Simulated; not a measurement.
# Ce3Sn: unfolded bands, part 2 of 2

Aim: the bands of Ce3Sn unfolded onto the small cell's zone, to see what the superstructure does to them. Spin–orbit coupling is left out of the bands unless a step names it.

DFT, LDA+U, plane-wave PAW, default files, scalar-relativistic (the session's first sound run).

So far: The starting structure; Effective bands.

In doubt: a part-filled 4f shell, where there is one, can sit in one of many states, so energies may not be the lowest and differences between runs may mislead.

## Step 2: Effective bands (continued)

States with weight above 0.08 nearest the zero at Γ of the zone, within the window kept, -7.8 to 2.0 eV (levels that the program groups as degenerate share a row):

| E (eV) | weight, total | spin |
| --- | --- | --- |
| -7.72 | 0.49 | down |
| -2.99 | 0.25 | up |
| -2.80 | 0.25 | down |
| -2.24 | 0.66 | up |
| -1.44 | 0.10 | up |
| -1.29 | 0.35 | up |
| -1.19 | 0.09 | down |
| -0.98 | 0.30 | down |
| 0.08 | 0.47 | up |
| 0.19 | 0.49 | down |

States with weight above 0.08 nearest the zero at X of the zone, within the window kept, -7.8 to 2.0 eV (levels that the program groups as degenerate share a row):

| E (eV) | weight, total | spin |
| --- | --- | --- |
| -7.72 | 0.17 | down |
| -2.99 | 0.25 | up |
| -2.80 | 0.25 | down |
| -2.24 | 0.78 | up |
| -1.44 | 0.63 | up |
| -1.29 | 0.89 | up |
| -1.19 | 0.64 | down |
| -0.98 | 0.90 | down |
| 0.08 | 0.84 | up |
| 0.19 | 0.83 | down |

States with weight above 0.08 nearest the zero at U of the zone, within the window kept, -7.8 to 2.0 eV (levels that the program groups as degenerate share a row):

| E (eV) | weight, total | spin |
| --- | --- | --- |
| -1.77 | 0.12 | down |
| -1.76 | 0.23 | up |
| -1.62 | 0.24 | down |
| -1.60 | 0.41 | down |
| -0.70 | 0.55 | up |
| -0.43 | 0.56 | down |
| -0.14 | 0.12 | up |
| 0.17 | 0.10 | down |
| 0.97 | 0.47 | up |
| 1.23 | 0.51 | down |

States with weight above 0.08 nearest the zero at K of the zone, within the window kept, -7.8 to 2.0 eV (levels that the program groups as degenerate share a row):

| E (eV) | weight, total | spin |
| --- | --- | --- |
| -1.77 | 0.12 | down |
| -1.76 | 0.23 | up |
| -1.62 | 0.24 | down |
| -1.60 | 0.41 | down |
| -0.70 | 0.55 | up |
| -0.43 | 0.56 | down |
| -0.14 | 0.12 | up |
| 0.17 | 0.10 | down |
| 0.97 | 0.47 | up |
| 1.23 | 0.51 | down |

At the Fermi level the DOS is 4.70 states/eV a cell, and on the broadened curves Ce 5d holds 82 % of the total there.

## Step 3: With PBEsol

This step: DFT, PBEsol+U, plane-wave PAW, default files, scalar-relativistic.

The run is repeated with PBEsol on the same cell, to see how much the levels hang on the functional.

input.yaml reads:

```yaml
crystal:
  lattice:
    - [4.927, 0.0, 0.0]
    - [0.0, 4.927, 0.0]
    - [0.0, 0.0, 4.927]
  atoms:
    - { symbol: Ce, position: [0.5, 0.5, 0.0], spin: 1.0 }
    - { symbol: Ce, position: [0.5, 0.0, 0.5], spin: 1.0 }
    - { symbol: Ce, position: [0.0, 0.5, 0.5], spin: 1.0 }
    - { symbol: Sn, position: [0.0, 0.0, 0.0] }
magnetization:
  spin_polarized: true
kpoints:
  mp_grid: { grid: [8, 8, 8] }
scf:
  occupations: { method: fermi_dirac, width: 0.05 }
  n_extra_bands: 10
hamiltonian:
  xc: pbesol
  pseudopotentials: { kind: paw }
  hubbard: [{ species: Ce, l: f, u_eff: 5 }]
output:
  forces: true
  stress: true
  eigenstates:
    kpoints:
      - [0.0, 0.0, 0.0]
      - [0.0, 0.08333333, 0.0]
      - [0.0, 0.16666667, 0.0]
      - [0.0, 0.25, 0.0]
      - [0.0, 0.33333333, 0.0]
      - [0.0, 0.41666667, 0.0]
      # [... 44 more points ...]
      - [0.16666667, 0.0, 0.0]
      - [0.08333333, 0.0, 0.0]
    e_range: [-9.0, 4.0]
    unfold: { supercell_matrix: [[-1, 1, 1], [1, -1, 1], [1, 1, -1]] }
```

On the command line:

```sh
> dft run input.yaml --threads 4 --pin off --max-ram 8192MiB --backend cpu --events-out ev --progress --plain --runs-dir out
```

The job ended after 64 s (4 threads of Intel Xeon Platinum 8375C at 2.90GHz (Ice Lake), shared host; peak memory 0.91 GiB; 3.8 min of CPU time).

This step gave:

```
free energy             : -25403.3397 eV
energy at zero smearing : -25403.3209 eV
smearing term TS        : 0.03760 eV
Fermi energy            : 13.17 eV
magnetization           : 4.025 μB
absolute magnetization  : 4.072 μB
site moments            : 1.199, 1.199, 1.199, -0.009764 μB
pressure                : 0.1266 GPa
```

A(k,E), total, spin up over k along the path and E. Zero: Fermi level.

Values in eV⁻¹, 12 rows by 16 columns, each cell a mean:
```
1.67 0.23 0.49 0.51 0.53 0.41 0.31 0.52 1.77 1.46 0.74 0.84 0.57 0.37 0.36 0.69
0.68 0.97 0.47 0.11 0.44 1.01 1.03 1.00 0.66 0.65 0.69 0.68 0.55 0.76 0.72 0.13
0.11 0.93 0.48 0.08 0.32 0.25 0.48 0.27 0.12 0.19 0.48 0.62 0.61 0.60 0.58 0.09
0.53 0.23 0.41 0.75 0.46 0.42 0.79 0.69 0.53 0.47 0.39 0.21 0.32 0.54 0.45 0.70
0.39 0.55 0.88 1.16 0.76 0.51 0.13 0.22 0.37 0.39 0.47 0.79 0.93 0.59 0.73 1.20
0.70 0.78 0.96 0.94 1.32 1.21 1.18 0.99 0.73 0.74 0.75 0.99 0.92 0.99 1.05 0.96
0.24 0.27 0.36 0.29 0.19 0.23 0.18 0.21 0.23 0.22 0.32 0.13 0.13 0.26 0.24 0.25
0.02 0.03 0.03 0.02 0.02 0.02 0.02 0.02 0.02 0.02 0.02 0.02 0.02 0.03 0.03 0.02
0.01 0.01 0.01 0.01 0.01 0.01 0.01 0.01 0.01 0.01 0.01 0.01 0.01 0.01 0.01 0.01
0.01 0.05 0.02 0.01 0.01 0.06 0.14 0.06 0.01 0.02 0.03 0.02 0.02 0.05 0.03 0.01
0.32 0.32 0.18 0.10 0.15 0.13 0.12 0.32 0.34 0.35 0.31 0.23 0.20 0.14 0.14 0.11
0.14 0.01 0.01 0.06 0.01 0.01 0.01 0.01 0.12 0.11 0.01 0.01 0.01 0.01 0.01 0.05
```
Columns: k along the path (Å⁻¹) from 0 to 5.72 (not evenly spaced); rows upwards: E (eV) from -8.7 to 3.36.

Peaks of A(k,E) at the labelled points: for each region the eleven nearest the zero at most, each over 6 % of that point's highest, and the highest may be left out; weight and spread sum the levels within three half widths or 0.3 eV, so near peaks share levels. Peaks of the spectral function, the first 40 of 64 rows:

| point | weight on | E (eV) | A (1/eV) | weight near the peak | rms spread of levels (eV) |
| --- | --- | --- | --- | --- | --- |
| Γ | total | -7.72 | 2.91 | 0.994 | 0.03 |
| Γ | total | -3.04 | 0.964 | 0.487 | 0.115 |
| Γ | total | -2.82 | 1.016 | 0.487 | 0.115 |
| Γ | total | -2.36 | 2.209 | 0.665 | 0 |
| Γ | total | -1.38 | 1.376 | 0.547 | 0.108 |
| Γ | total | -0.92 | 1.049 | 0.369 | 0.103 |
| Γ | total | 0.14 | 2.378 | 0.96 | 0.057 |
| Γ | total | 2.72 | 9.302 | 6.689 | 0.181 |
| Γ | total | 3 | 10.92 | 7.424 | 0.189 |
| Γ | total | 3.2 | 8.081 | 4.269 | 0.108 |
| X | total | -7.72 | 0.984 | 0.335 | 0.03 |
| X | total | -3.04 | 1.018 | 0.504 | 0.115 |
| X | total | -2.82 | 1.091 | 0.504 | 0.115 |
| X | total | -2.36 | 2.629 | 0.778 | 0 |
| X | total | -1.38 | 3.987 | 2.151 | 0.14 |
| X | total | -1.18 | 3.169 | 2.426 | 0.194 |
| X | total | -0.94 | 3.424 | 1.544 | 0.119 |
| X | total | 0.1 | 4.125 | 1.68 | 0.057 |
| X | total | 2.7 | 1.892 | 0.887 | 0.114 |
| X | total | 3.22 | 1.398 | 0.577 | 0.106 |
| U | total | -2.36 | 3.457 | 1.383 | 0.113 |
| U | total | -1.8 | 3.205 | 1.545 | 0.105 |
| U | total | -1.64 | 2.798 | 1.545 | 0.105 |
| U | total | -0.78 | 1.935 | 0.541 | 0 |
| U | total | -0.38 | 2.195 | 0.731 | 0.066 |
| U | total | 0.24 | 0.491 | 0.116 | 0.074 |
| U | total | 0.9 | 1.77 | 0.579 | 0.083 |
| U | total | 1.26 | 1.888 | 0.569 | 0.035 |
| U | total | 2.02 | 1.264 | 0.577 | 0.13 |
| U | total | 2.34 | 2.185 | 0.759 | 0.083 |
| U | total | 2.68 | 2.303 | 0.885 | 0.12 |
| K | total | -2.36 | 3.457 | 1.383 | 0.113 |
| K | total | -1.8 | 3.205 | 1.545 | 0.105 |
| K | total | -1.64 | 2.798 | 1.545 | 0.105 |
| K | total | -0.78 | 1.935 | 0.541 | 0 |
| K | total | -0.38 | 2.195 | 0.731 | 0.066 |
| K | total | 0.24 | 0.491 | 0.116 | 0.074 |
| K | total | 0.9 | 1.77 | 0.579 | 0.083 |
| K | total | 1.26 | 1.888 | 0.569 | 0.035 |
| K | total | 2.02 | 1.264 | 0.577 | 0.13 |

Levels are drawn here with a half width of 0.1 eV, so heights of A(k,E) don't compare between steps with other widths.

## Step 4: Another try

In this try the input is made faulty on purpose, to show what that does.

This step: DFT, LDA+U, plane-wave PAW, default files, scalar-relativistic; changed: scf.occupations = {"method": "fermi_dirac", "width": 5.0}, scf.max_iter = 50.

input.yaml, the sections that differ from step 3:

```yaml
scf:
  occupations: { method: fermi_dirac, width: 5.0 }
  n_extra_bands: 10
  max_iter: 50
hamiltonian:
  xc: lda
  pseudopotentials: { kind: paw }
  hubbard: [{ species: Ce, l: f, u_eff: 5 }]
output:
  forces: true
  stress: true
  eigenstates:
    kpoints:
      - [0.0, 0.0, 0.0]
      - [0.0, 0.25, 0.0]
      - [0.0, 0.5, 0.0]
      - [0.0, -0.25, 0.0]
      - [0.125, 0.0, 0.125]
      - [0.25, 0.0, 0.25]
      # [... 10 more points ...]
      - [0.5, 0.0, 0.0]
      - [0.25, 0.0, 0.0]
    e_range: [-9.0, 4.0]
    unfold: { supercell_matrix: [[-1, 1, 1], [1, -1, 1], [1, 1, -1]] }
# crystal, magnetization, kpoints: as in step 3
```

Run time: 44 s. Hardware: 4 threads; peak memory 0.86 GiB.

The run stopped without converging, so none of its numbers is a property of the system.

The program's message: “Error: did not converge after 41 iterations: onsite_residual = 1.75e-4 (threshold 1.00e-7), under the density mixer `msr1`, which `scf.mixing.algorithm: auto` chose by the deck's other keys (type `scf …”

The fault put into the input: a smearing of electronvolts (scf.occupations = {"method": "fermi_dirac", "width": 5.0}).

## Step 5: Summary of results

```json
{
  "least gap of the main run, on its meshes and path": "under 0.05 eV or none",
  "weight of the stored levels near the edges (6 eV each way at most) held by levels of under half a state": "70 %, in 15.6 levels a point",
  "strongest listed peak within 13 eV of the zero, at 1486.7 eV": "2.3 eV binding, mostly Ce 4f",
  "strongest listed peak within 13 eV of the zero, at 21.2 eV": "0.3 eV binding, mostly Ce 5d",
  "Ce 4f centre of the filled part": "-2.27 eV (1.0 states an atom)"
}
```

What this shows: In Ce3Sn, 6 % of the unfolded weight of the stored levels near the edges (6 eV each way at most) lies in levels of weight 0.8 or more, which follow one band of the small cell, and 70 % in levels under 0.5; close or degenerate levels can share a band's weight without a visible splitting, and the cell has no clear gap on its mesh. At 21.2 eV the valence spectrum has its highest listed peaks within 10.8 eV at 0.3 eV (Ce 5d) and 1.4 eV (Ce 5d). At 1486.7 eV the valence spectrum has its highest listed peaks within 13 eV at 0.3 eV (Ce 5d), 2.3 eV (Ce 4f) and 7.0 eV (Sn 5s), and the deeper Sn 4d line at 20.6 eV is higher still (without the spin–orbit splitting that a measurement shows). The shell named is the one with most of the intensity, cross sections included, not always the one with most states there. The state is magnetic, reached from one typed start; no other magnetic start was tried. Band theory can't give the multiplets or the screened and unscreened peaks that open f shells show in photoemission, so the f part is a rough guide. Spin–orbit coupling is left out, which matters for the heavy atoms here. The small cell is a construct: the lattice that results if the sites told apart by the superstructure are taken as alike. No such crystal need exist. Point labels of the unfolded spectra are those of the small cell's ideal zone; band tables of other cells use their own zones, and a strained cell shifts the points a little. In an ordered cell, fractional weights come from the new period, which folds the small cell's bands onto each other and mixes them.

[Logs are printed without paths, hosts, clocks, repeated set-up lines and the standing remarks that a program may print on its own settings, such as how far it seeks lower states.]

[Hosts, paths, dates, database ids (printed as entryN), source tags and the programs' standing remarks are cut or masked in the printed files.]

[Maps of the electrostatic potential energy from the program leave out the sawtooth potential of an applied field or a dipole correction, so their vacuum need not be flat; work functions include it.]
